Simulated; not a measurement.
# The (111) face of fcc Al (6-atom slab): surface electronic structure

Aim: the bands that angle-resolved photoemission would see on the (111) face of fcc Al (6-atom slab), and the vacuum level.

Measurements to set the runs against:
- Work function, clean Al(111): 4.24 eV (quoted literature experimental value). Quoted in “Microstructure, Corrosion and Mechanical Properties of TiC Particles/Al-5Mg Composite Fillers for Tungsten Arc Welding of 5083 Aluminum Alloy”, 2019, pmc:6766326.

Calculated with an electronic-structure code; DFT, PBEsol, plane-wave PAW, scalar-relativistic; PAW set soft_1.

### Step 1. Set-up

The cell holds 6 atoms: 6 Al. Its edges and angles: a = 2.864 Å, b = 2.864 Å, c = 25.691 Å, α = 90.0°, β = 90.0°, γ = 60.0°. It derives from Al. How the cell was made: stoichiometric; both faces alike; layers: 6. Regions: L1, 1 atom (1 Al); L2, 1 atom (1 Al); L3, 1 atom (1 Al); mid, 1 atom (1 Al); rest, 2 atoms (2 Al). Vacuum lies along c.

As a file:

```cif
data_structure
_symmetry_space_group_name_H-M 'P 1'
_symmetry_Int_Tables_number 1
_cell_length_a 2.8638
_cell_length_b 2.8638
_cell_length_c 25.6913
_cell_angle_alpha 90.000
_cell_angle_beta 90.000
_cell_angle_gamma 60.000
_cell_volume 182.47
loop_
_atom_site_label
_atom_site_type_symbol
_atom_site_fract_x
_atom_site_fract_y
_atom_site_fract_z
_atom_site_occupancy
Al1 Al 0.00000 0.00000 0.72753 1
Al2 Al 0.66667 0.66667 0.63652 1
Al3 Al 0.33333 0.33333 0.54551 1
Al4 Al 0.00000 0.00000 0.45449 1
Al5 Al 0.66667 0.66667 0.36348 1
Al6 Al 0.33333 0.33333 0.27247 1
```

### Step 2. Relaxation

The cut or typed positions aren't at rest, and spectra shift with geometry, so the relaxation comes first. 2 atoms are held to stand for the bulk.

input.yaml

```yaml
crystal:
  lattice:
    - [2.8637824638, 0.0, 0.0]
    - [1.4318912319, 2.4801083646, 0.0]
    - [0.0, 0.0, 25.6913429511]
  atoms:
    - { symbol: Al, position: [0.0, 0.0, 0.727534679] }
    - { symbol: Al, position: [0.666666667, 0.666666667, 0.636520807] }
    - { symbol: Al, position: [0.333333333, 0.333333333, 0.545506936] }
    - { symbol: Al, position: [0.0, 0.0, 0.454493064] }
    - { symbol: Al, position: [0.666666667, 0.666666667, 0.363479193] }
    - { symbol: Al, position: [0.333333333, 0.333333333, 0.272465321] }
kpoints:
  mp_grid: { grid: [12, 12, 1] }
scf:
  occupations: { method: fermi_dirac, width: 0.05 }
  n_extra_bands: 8
hamiltonian:
  xc: pbesol
  pseudopotentials: { kind: paw, paw: { folder: soft_1 }, xc_functional: pbe }
output:
  forces: true
  write_potential: true
  volumetric_format: []
relax:
  f_tol: 0.03
  max_steps: 45
  constraints: [{ sites: [2, 3] }]
```

Launch:

```console
$ dft run input.yaml --threads 4 --pin off --max-ram 11264MiB --backend cpu --events-out ev --progress --plain --runs-dir out
```

Numbers of over 12 decimals in the logs are rounded to 6 here.

What it wrote:

```text
scf.n_extra_bands = 8 over 9 filled bands (N_el = 18.0): the run solves 17 bands
Engine: dft, aarch64-unknown-linux-gnu
Pseudopotentials: kind: paw
Pseudopotential: Al, paw, valence charge 3, recommended cutoff 420 eV (normal), soft_1/Al.paw
Functional definition: PBEsol
  exchange = pbesol_x
  correlation = pbesol_c
Crystal: 6 atoms, lattice volume = 182.473 Å³
Basis set: ecut = 420 eV, 3601 PW (Γ), exchange–correlation on 40×40×360 points (8 copies of the dense FFT grid, shifted against one another)
Bands: 17, of which v1, the nominal top of the filled ones, is band 9 counted from 1 (8 counted from 0)
Symmetry: 12 space group operations
Space group: P-3m1 (ITA 164), of the structure as read, at distance tolerance 5.7e-5 Å
k-points: 19 of 144
Non-local potential: Al, projectors of the file, l = 0: 2, l = 1: 2, l = 2: 1
PAW form: soft (Blöchl's): semilocal exchange-correlation on the pseudo side does not see the compensation charge
PAW frozen core: Al, regenerated for the run's functional, and the local potential with it (the file was generated under x = pbe(κ = 0.804, μ = 0.219515), c = pbe(β = 0.066725))
PAW one-centre angular grid: Al, 110 points (default); XC on 64 Gauss nodes
Initial density: superposition of atomic densities (neutral atoms: chi_scale 0, normalization atom)
Initial wavefunctions: pseudopotential atomic-orbital guess
Functional: x = pbesol(κ = 0.804, μ = 0.123457), c = pbesol(β = 0.046)
SCF iter   1: F=—  HF=-3147.261227 eV  |F-HF|=—  |Δ(HF+E_count)|=         —  Δρ=1.98e-2  dr2=7.63e0  ethr=3.10e-3  ⟨swp⟩=9.6  Hψ=2635  notcnv=0  defer=1
preconditioner: auto → LDOS  [metal: Δε(μ)=0.038 eV  Ē_g=7.492 eV  σ=0.050 eV  W_gap=0.18  n_scr=14 (ndim 8)  ℏωp=11.7 eV  f_vac=0.345  D(μ)=4.02/eV (n_scr^D=16)  β→1.0]
SCF iter   2: F=—  HF=-3146.468756 eV  |F-HF|=—  |Δ(HF+E_count)|=   7.92e-1  Δρ=7.44e-3  dr2=5.50e-1  ethr=3.10e-3  ⟨swp⟩=3.3  Hψ=751  notcnv=0  defer=33
SCF iter   3: F=—  HF=-3146.454425 eV  |F-HF|=—  |Δ(HF+E_count)|=   1.43e-2  Δρ=2.35e-3  dr2=7.73e-2  ethr=3.06e-3  ⟨swp⟩=2.5  Hψ=473  notcnv=0  defer=33
SCF iter   4: F=—  HF=-3146.447576 eV  |F-HF|=—  |Δ(HF+E_count)|=   6.85e-3  Δρ=5.05e-4  dr2=1.99e-3  ethr=4.29e-4  ⟨swp⟩=2.5  Hψ=485  notcnv=0  defer=33
SCF iter   5: F=—  HF=-3146.447328 eV  |F-HF|=—  |Δ(HF+E_count)|=   2.48e-4  Δρ=1.23e-4  dr2=7.24e-5  ethr=1.11e-5  ⟨swp⟩=2.5  Hψ=531  notcnv=0  defer=33
SCF iter   6: F=-3146.447317 eV  HF=-3146.447325 eV  |F-HF|=7.49e-6  |Δ(HF+E_count)|=   3.17e-6  Δρ=3.85e-5  dr2=1.11e-5  ethr=1.25e-7  ⟨swp⟩=11.9  Hψ=2534  notcnv=0
SCF 1 converged in 6 iterations: F = -3146.447317 eV  dr2 = 1.11e-5
  Residual-converged pass: ⟨swp⟩=1.2  Hψ=402  notcnv=0  max |occ|·‖R‖ = 6.9e-9 eV (tolerance 1.0e-8 eV)  dr2=1.11e-5  dr2_onsite=5.93e-8  max |Δocc| = 6.9e-11
  greatest PAW one-centre occupation: 0.468 electrons in one spin orbital (limit 2), on the Al atom at site 5 (counted from 0), in its partial waves of l = 0
relax step   1: F+E_penalty+E_count = -3146.44731702 eV  Δ(F+E_penalty+E_count) = +0.000e0 eV  max|allowed force component| = 1.198e-1 eV/Å  Δτ_max = 0.0000 Å  (6 SCF iters, dr2 threshold 2.25e-5 eV, accepted)
Initial density: handed on by an earlier stage of this run
Initial wavefunctions: those handed on with the density
iter 1 solved again at ethr=7.03e-4 eV; its pass at ethr=3.10e-3 eV (dr2=1.27e-1 eV) is discarded
SCF iter   1: F=—  HF=-3146.463881 eV  |F-HF|=—  |Δ(HF+E_count)|=         —  Δρ=2.45e-3  dr2=1.27e-1  ethr=7.03e-4  ⟨swp⟩=1.5  Hψ=1731  notcnv=0  defer=31
preconditioner: auto → LDOS  [metal: Δε(μ)=0.116 eV  Ē_g=7.297 eV  σ=0.050 eV  W_gap=0.49  n_scr=14 (ndim 8)  ℏωp=11.7 eV  f_vac=0.372  D(μ)=3.54/eV (n_scr^D=14)  β→1.0]
SCF iter   2: F=—  HF=-3146.454708 eV  |F-HF|=—  |Δ(HF+E_count)|=   9.17e-3  Δρ=9.85e-4  dr2=1.47e-2  ethr=7.03e-4  ⟨swp⟩=2.1  Hψ=368  notcnv=0  defer=31
SCF iter   3: F=—  HF=-3146.453539 eV  |F-HF|=—  |Δ(HF+E_count)|=   1.17e-3  Δρ=4.45e-4  dr2=2.19e-3  ethr=8.15e-5  ⟨swp⟩=2.4  Hψ=452  notcnv=0  defer=35
SCF iter   4: F=—  HF=-3146.453300 eV  |F-HF|=—  |Δ(HF+E_count)|=   2.38e-4  Δρ=5.79e-5  dr2=1.43e-5  ethr=1.22e-5  ⟨swp⟩=1.8  Hψ=366  notcnv=0  defer=35
SCF iter   5: F=—  HF=-3146.453336 eV  |F-HF|=—  |Δ(HF+E_count)|=   3.56e-5  Δρ=1.87e-5  dr2=2.41e-6  ethr=7.96e-8  ⟨swp⟩=2.4  Hψ=552  notcnv=0  defer=35
SCF iter   6: F=—  HF=-3146.453336 eV  |F-HF|=—  |Δ(HF+E_count)|=   1.13e-7  Δρ=3.62e-6  dr2=1.06e-7  ethr=1.34e-8  ⟨swp⟩=2.2  Hψ=392  notcnv=0  defer=35
SCF iter   7: F=-3146.453336 eV  HF=-3146.453336 eV  |F-HF|=5.25e-9  |Δ(HF+E_count)|=   2.43e-8  Δρ=7.95e-7  dr2=7.24e-9  ethr=5.56e-10  ⟨swp⟩=9.6  Hψ=1803  notcnv=0
SCF 2 converged in 7 iterations: F = -3146.453336 eV  dr2 = 7.24e-9
relax step   2: F+E_penalty+E_count = -3146.45333610 eV  Δ(F+E_penalty+E_count) = -6.019e-3 eV  max|allowed force component| = 5.461e-2 eV/Å  Δτ_max = 0.0890 Å  (7 SCF iters, accepted)
SCF iter   1: F=—  HF=-3146.456285 eV  |F-HF|=—  |Δ(HF+E_count)|=         —  Δρ=7.42e-4  dr2=1.10e-2  ethr=6.45e-4  ⟨swp⟩=3.4  Hψ=919  notcnv=0  defer=35
preconditioner: auto → LDOS  [metal: Δε(μ)=0.078 eV  Ē_g=7.265 eV  σ=0.050 eV  W_gap=0.36  n_scr=14 (ndim 8)  ℏωp=11.7 eV  f_vac=0.363  D(μ)=3.82/eV (n_scr^D=14)  β→1.0]
SCF iter   2: F=—  HF=-3146.455499 eV  |F-HF|=—  |Δ(HF+E_count)|=   7.86e-4  Δρ=3.09e-4  dr2=1.43e-3  ethr=6.11e-5  ⟨swp⟩=1.6  Hψ=528  notcnv=0  defer=35
SCF iter   3: F=—  HF=-3146.455368 eV  |F-HF|=—  |Δ(HF+E_count)|=   1.31e-4  Δρ=1.29e-4  dr2=2.43e-4  ethr=7.94e-6  ⟨swp⟩=2.3  Hψ=451  notcnv=0  defer=35
SCF iter   4: F=—  HF=-3146.455351 eV  |F-HF|=—  |Δ(HF+E_count)|=   1.72e-5  Δρ=1.88e-5  dr2=1.76e-6  ethr=1.35e-6  ⟨swp⟩=1.6  Hψ=348  notcnv=0  defer=35
SCF iter   5: F=—  HF=-3146.455358 eV  |F-HF|=—  |Δ(HF+E_count)|=   7.31e-6  Δρ=6.15e-6  dr2=3.05e-7  ethr=5.56e-10  ⟨swp⟩=11.3  Hψ=2109  notcnv=0
SCF iter   6: F=-3146.455358 eV  HF=-3146.455358 eV  |F-HF|=1.36e-8  |Δ(HF+E_count)|=   6.05e-8  Δρ=1.36e-6  dr2=2.11e-8  ethr=5.56e-10  ⟨swp⟩=9.6  Hψ=1808  notcnv=0
SCF 3 converged in 6 iterations: F = -3146.455358 eV  dr2 = 2.11e-8
relax step   3: F+E_penalty+E_count = -3146.45535804 eV  Δ(F+E_penalty+E_count) = -2.022e-3 eV  max|allowed force component| = 5.234e-3 eV/Å  Δτ_max = 0.0278 Å  (6 SCF iters, accepted)
NSCF: frozen V_eff on 19 k-points
the search or the solves at the SCF's close seem to have found levels that the self-consistency loop had missed (the run counts 1). By its estimate they hold under 1e-12 electrons; where the run keeps them, the occupations were computed again with them
WARN: The output density's exchange-correlation potential varies sharply where the density is thin. Do not read a vacuum level from v_tot or v_xc, or from such a field of the output density. On a cell that repeats whose density bears no net charge and no dipole along the vacuum's axis use v_es (v_loc + v_h of the components); under efield.dipole_correction with no amplitude use v_es + v_field, which holds any externa [...]
SCF converged after 6 iterations
Free energy (F): -3146.455358 eV
Harris-Foulkes:  -3146.455358 eV  (|F-HF|=1.36e-8)
Internal energy: -3146.426203 eV  (E = F + TS)
E sigma→0 (E₀):  -3146.440781 eV
Entropy (-TS):   -0.029155 eV (-4.859 meV/atom)
Fermi energy:    2.332688 eV
--- Per-component energies (eV) ---
  E_band       = -32.617666
  E_kinetic    = 131.858308
  E_local      = -3703.041611  (includes V_loc(G=0)·N_el)
  E_nonlocal   = 60.858385
  E_hartree    = 1835.796448
  E_xc         = -222.287685
  E_vxc        = -173.237374  (∫ρ·V_xc dr)
  E_paw        = -2740.185162  (= ΣΔE_a)
  E_vpaw       = -20.645946  (= ΣTr[D̂ρ^β])
  E_aug_tail   = -0.000016  (compensation charges beyond the density's cutoff)
  E_ewald      = 1490.460296
  E_core_change = 0.114834  (= ΣΔE_core)
  E_smearing   = -0.029155  (= −TS)
  E_closure    = -0.000000  (closes the sum)
  Σ components = -3146.455358   (vs F -3146.455358, Δ=0.00e0)
--- Forces (eV/Å), atoms counted from 1 ---
  atom   1  Al    -0.00000000    -0.00000000     0.00357643
  atom   2  Al     0.00000000    -0.00000000     0.00523354
  atom   3  Al     0.00000000     0.00000000    -0.06863057
  atom   4  Al     0.00000000    -0.00000000     0.06863057
  atom   5  Al    -0.00000000     0.00000000    -0.00523354
  atom   6  Al     0.00000000     0.00000000    -0.00357643
  max |Σ_I F_I| component: 9.25e-18 eV/Å
--- Band table (eV; the first three rows and the last of 19) ---
  k-point 0: bands = [... 5 lower, -2.9308, -1.2328, 0.8923, 2.9986, 4.8875, 6.0191, 7.0433, 7.2147, ... 4 higher]
  k-point 1: bands = [... 5 lower, -2.7674, -1.0770, 1.0480, 3.1514, 5.0394, 6.1809, 7.1997, 7.3687, ... 4 higher]
  k-point 2: bands = [... 5 lower, -2.2797, -0.6102, 1.5107, 3.5976, 5.4628, 6.6291, 7.3837, 7.7034, ... 4 higher]
  k-point 18: bands = [... 5 lower, -0.2134, 0.3653, 0.5806, 0.5806, 1.0452, 1.7440, 1.7440, 3.2156, ... 4 higher]
--- Relaxed structure (3 steps of the walk, 3 accepted, 0 SCFs on fresh bases) ---
  F+E_penalty+E_count = -3146.45535804 eV   max|allowed force component| = 5.234e-3 eV/Å
  atoms:
    - { symbol: Al, position: [0, 0, 0.725151] }
    - { symbol: Al, position: [0.666667, 0.666667, 0.634446] }
    - { symbol: Al, position: [0.333333, 0.333333, 0.545506936] }
    - { symbol: Al, position: [0.0, 0.0, 0.454493] }
    - { symbol: Al, position: [0.666667, 0.666667, 0.365554] }
    - { symbol: Al, position: [0.333333, 0.333333, 0.274849] }
```

Wall time 3 s (4 threads of Arm Neoverse V2, shared host); peak memory 0.46 GiB; 11 s of CPU time.

Step by step:

| step | energy less that of the first step (eV) | largest force component (eV/Å) |
| --- | --- | --- |
| 1 | 0.0000 | 0.1198 |
| 2 | -0.0060 | 0.0546 |
| 3 | -0.0080 | 0.0052 |

The run keeps the 12 symmetry operations that it works with, so distortions that break them were not tested.

The atoms that moved most (Å):

| atom | dx | dy | dz | length |
| --- | --- | --- | --- | --- |
| Al1 | 0.000 | 0.000 | -0.061 | 0.061 |
| Al6 | 0.000 | 0.000 | 0.061 | 0.061 |
| Al2 | 0.000 | 0.000 | -0.053 | 0.053 |
| Al5 | 0.000 | 0.000 | 0.053 | 0.053 |

The relaxed structure:

```xyz
6
Lattice="2.8638 0.0000 0.0000 1.4319 2.4801 0.0000 0.0000 0.0000 25.6913" Properties=species:S:1:pos:R:3
Al    0.0000    0.0000   18.6301
Al    2.8638    1.6534   16.2998
Al    1.4319    0.8267   14.0148
Al    0.0000    0.0000   11.6765
Al    2.8638    1.6534    9.3916
Al    1.4319    0.8267    7.0612
```

This step gave:

```yaml
free_energy: -3146.4554 eV
energy_at_zero_smearing: -3146.4408 eV
smearing_term_ts: 0.02916 eV
fermi_energy: 2.333 eV
symmetry_operations: 12
work_function_upper_face: 4.207 eV
work_function_lower_face: 4.207 eV
```

The relaxation ends 1.3 meV an atom lower, with a largest force component of 0.0052 eV/Å on the free atoms.

### Step 3. Bands by layer

This is the main run. States are solved along the surface zone's path and weighed by where they lie along the normal, since photoemission sees the top layers.

input.yaml

```yaml
crystal:
  lattice:
    - [2.8637824638, 0.0, 0.0]
    - [1.4318912319, 2.4801083646, 0.0]
    - [0.0, 0.0, 25.6913429511]
  atoms:
    - { symbol: Al, position: [0.0, 0.0, 0.7251508685] }
    - { symbol: Al, position: [0.6666666667, 0.6666666667, 0.6344455524] }
    - { symbol: Al, position: [0.3333333333, 0.3333333333, 0.545506936] }
    - { symbol: Al, position: [0.0, 0.0, 0.454493064] }
    - { symbol: Al, position: [0.6666666667, 0.6666666667, 0.3655544476] }
    - { symbol: Al, position: [0.3333333333, 0.3333333333, 0.2748491315] }
kpoints:
  mp_grid: { grid: [18, 18, 1] }
scf:
  occupations: { method: fermi_dirac, width: 0.05 }
  n_extra_bands: 8
hamiltonian:
  xc: pbesol
  pseudopotentials: { kind: paw, paw: { folder: soft_1 }, xc_functional: pbe }
output:
  forces: true
  write_potential: true
  volumetric_format: []
  dos:
    projected: true
    de: 0.05
    e_range: [-30, 12]
    method: { smearing: { sigma: 0.15, scheme: gaussian } }
  eigenstates:
    kpoints:
      - [-0.33333333, 0.33333333, 0.0]
      - [-0.36666667, 0.31666667, 0.0]
      - [-0.4, 0.3, 0.0]
      - [-0.43333333, 0.28333333, 0.0]
      - [-0.46666667, 0.26666667, 0.0]
      - [0.5, 0.25, 0.0]
      # [... 40 more points ...]
      - [-0.36666667, 0.26666667, 0.0]
      - [-0.35, 0.3, 0.0]
    e_range: [-8.0, 4.0]
    unfold:
      supercell_matrix: [[1, 0, 0], [0, 1, 0], [0, 0, 1]]
      layers:
        axis: 3
        edges: [0.119155, 0.410023, 0.410123, 0.589876, 0.589976, 0.880845]
```

What it wrote:

```text
[...]
Crystal: 6 atoms, lattice volume = 182.473 Å³
Basis set: ecut = 420 eV, 3601 PW (Γ), exchange–correlation on 40×40×360 points (8 copies of the dense FFT grid, shifted against one another)
Bands: 17, of which v1, the nominal top of the filled ones, is band 9 counted from 1 (8 counted from 0)
Symmetry: 12 space group operations
[...]
k-points: 37 of 324
[...]
SCF iter   1: F=—  HF=-3147.287471 eV  |F-HF|=—  |Δ(HF+E_count)|=         —  Δρ=2.03e-2  dr2=8.57e0  ethr=3.10e-3  ⟨swp⟩=9.6  Hψ=5062  notcnv=0  defer=2
[...]
SCF iter   8: F=-3146.429078 eV  HF=-3146.429078 eV  |F-HF|=3.11e-9  |Δ(HF+E_count)|=   1.07e-7  Δρ=7.86e-7  dr2=1.28e-9  ethr=5.56e-10  ⟨swp⟩=19.3  Hψ=5999  notcnv=0
SCF 1 converged in 8 iterations: F = -3146.429078 eV  dr2 = 1.28e-9
[...]
NSCF: frozen V_eff on 48 k-points
[...]
SCF converged after 8 iterations
Free energy (F): -3146.429078 eV
[...]
Internal energy: -3146.405775 eV  (E = F + TS)
E sigma→0 (E₀):  -3146.417426 eV
Entropy (-TS):   -0.023303 eV (-3.884 meV/atom)
Fermi energy:    2.413292 eV
[...]
--- Forces (eV/Å), atoms counted from 1 ---
  atom   1  Al    -0.00000000    -0.00000000    -0.00581264
  atom   2  Al    -0.00000000    -0.00000000     0.05305061
  atom   3  Al     0.00000000     0.00000000    -0.09612496
  atom   4  Al    -0.00000000    -0.00000000     0.09612496
  atom   5  Al     0.00000000     0.00000000    -0.05305061
  atom   6  Al    -0.00000000     0.00000000     0.00581264
  max |Σ_I F_I| component: 4.05e-18 eV/Å
--- Band table (eV; the first three rows and the last of 37) ---
  k-point 0: bands = [... 5 lower, -2.9375, -1.2393, 0.8863, 2.9937, 4.8849, 6.0231, 7.0464, 7.2178, ... 4 higher]
  k-point 1: bands = [... 5 lower, -2.8648, -1.1700, 0.9556, 3.0618, 4.9527, 6.0952, 7.1164, 7.2869, ... 4 higher]
  k-point 2: bands = [... 5 lower, -2.6473, -0.9623, 1.1627, 3.2643, 5.1527, 6.3091, 7.3207, 7.4869, ... 4 higher]
  k-point 36: bands = [... 5 lower, -0.2204, 0.3656, 0.5768, 0.5768, 1.0353, 1.7382, 1.7382, 3.2098, ... 4 higher]
```

Wall time 3.7 s (4 threads); peak memory 0.48 GiB.

This step gave:

| Quantity | Value |
| --- | --- |
| free energy | -3146.4291 eV |
| energy at zero smearing | -3146.4174 eV |
| smearing term TS | 0.02330 eV |
| Fermi energy | 2.413 eV |
| zero of energy | Fermi level |
| share of occupied states in no projected shell | 0.0152 of the occupied states in the window |
| DOS at the Fermi level | 2.809 states/eV/cell |
| work function, upper face | 4.137 eV |
| work function, lower face | 4.137 eV |

A(k,E), total over k along the path and E. Zero: Fermi level.

Ten even steps from '0' (0.0 eV⁻¹) to '9' (5.6 eV⁻¹), each cell a mean:
```
133335410000000000111114664462
142245012000000013333121001421
534463001210001320232021003123
433743000023332000031214666245
014340200000000000222321000300
134620020000000002112210000661
643520002000000030013331135425
247302000231012300012224531053
865110100002320000012311000366
574020110000000000301231023237
860101021000000002002323323256
921101002200000120020323322539
331110200132233100100242365264
121120020000000001102055413750
021101012000000011011134576500
012111001300000210020124674000
003220200023233000201115300000
002112020000000002111131000000
000221003000000021021320000000
000311200220001310102200000000
000131120013331001111200000000
000022202000000012122100000000
```
Columns: k along the path (Å⁻¹) from 0 to 3.46; rows upwards: E (eV) from -7.7 to 2.13.

A(k,E), top over k along the path and E. Zero: Fermi level.

Ten even steps from '0' (0.00 eV⁻¹) to '9' (1.79 eV⁻¹), each cell a mean:
```
143346420000000000111115765462
143255012000000023334221001521
545472001310001320242021002234
533843000024332000031215776246
015440310000000000222321000300
145720030000000002113211000672
754420003100000041014331146527
247302000231012300013225641053
875111200002320000022421000356
684020110000000001301231023248
950102021000000002002323333257
711101002200000220020333322639
331110200133333200200242365373
121120020000100001102056524740
021101012000000022011225687300
012111001300000320020124553000
002220200033333100201124200000
001112030000000002111130000000
000321003000000021021310000000
000212200320001310202200000000
000032120013432001112200000000
000022212000000012123100000000
```
Columns: k along the path (Å⁻¹) from 0 to 3.46; rows upwards: E (eV) from -7.7 to 2.13.

A(k,E), middle over k along the path and E. Zero: Fermi level.

Ten even steps from '0' (0.00 eV⁻¹) to '9' (2.41 eV⁻¹), each cell a mean:
```
122223310000000000000112442341
121123011000000012132110000211
324333000100000110222010002112
222532000012221000020113445123
002140100000000000121210000400
022420010000000001011110000430
322510001000000020012220123323
235301000110001100011112320032
755100100001110000013111000265
353010010000000000201210012224
560001010000000001001212222244
921001001100000110010323212419
321000100021122100100132244146
221010010000000000001043311460
011101001000000011000133235710
011100000200000110010113696000
002110100012222000101106400000
002111010000000001001121000000
001111001000000010010120000000
000301200110000100101100000000
000121010002221001111200000000
000030101000000011011100000000
```
Columns: k along the path (Å⁻¹) from 0 to 3.46; rows upwards: E (eV) from -7.7 to 2.13.

[end of part 1 of 2]

[Logs are printed without paths, hosts, clocks, repeated set-up lines and the standing remarks that a program may print on its own settings, such as how far it seeks lower states.]

[Hosts, paths, dates, database ids (printed as entryN), source tags and the programs' standing remarks are cut or masked in the printed files.]

[Maps of the electrostatic potential energy from the program leave out the sawtooth potential of an applied field or a dipole correction, so their vacuum need not be flat; work functions include it.]
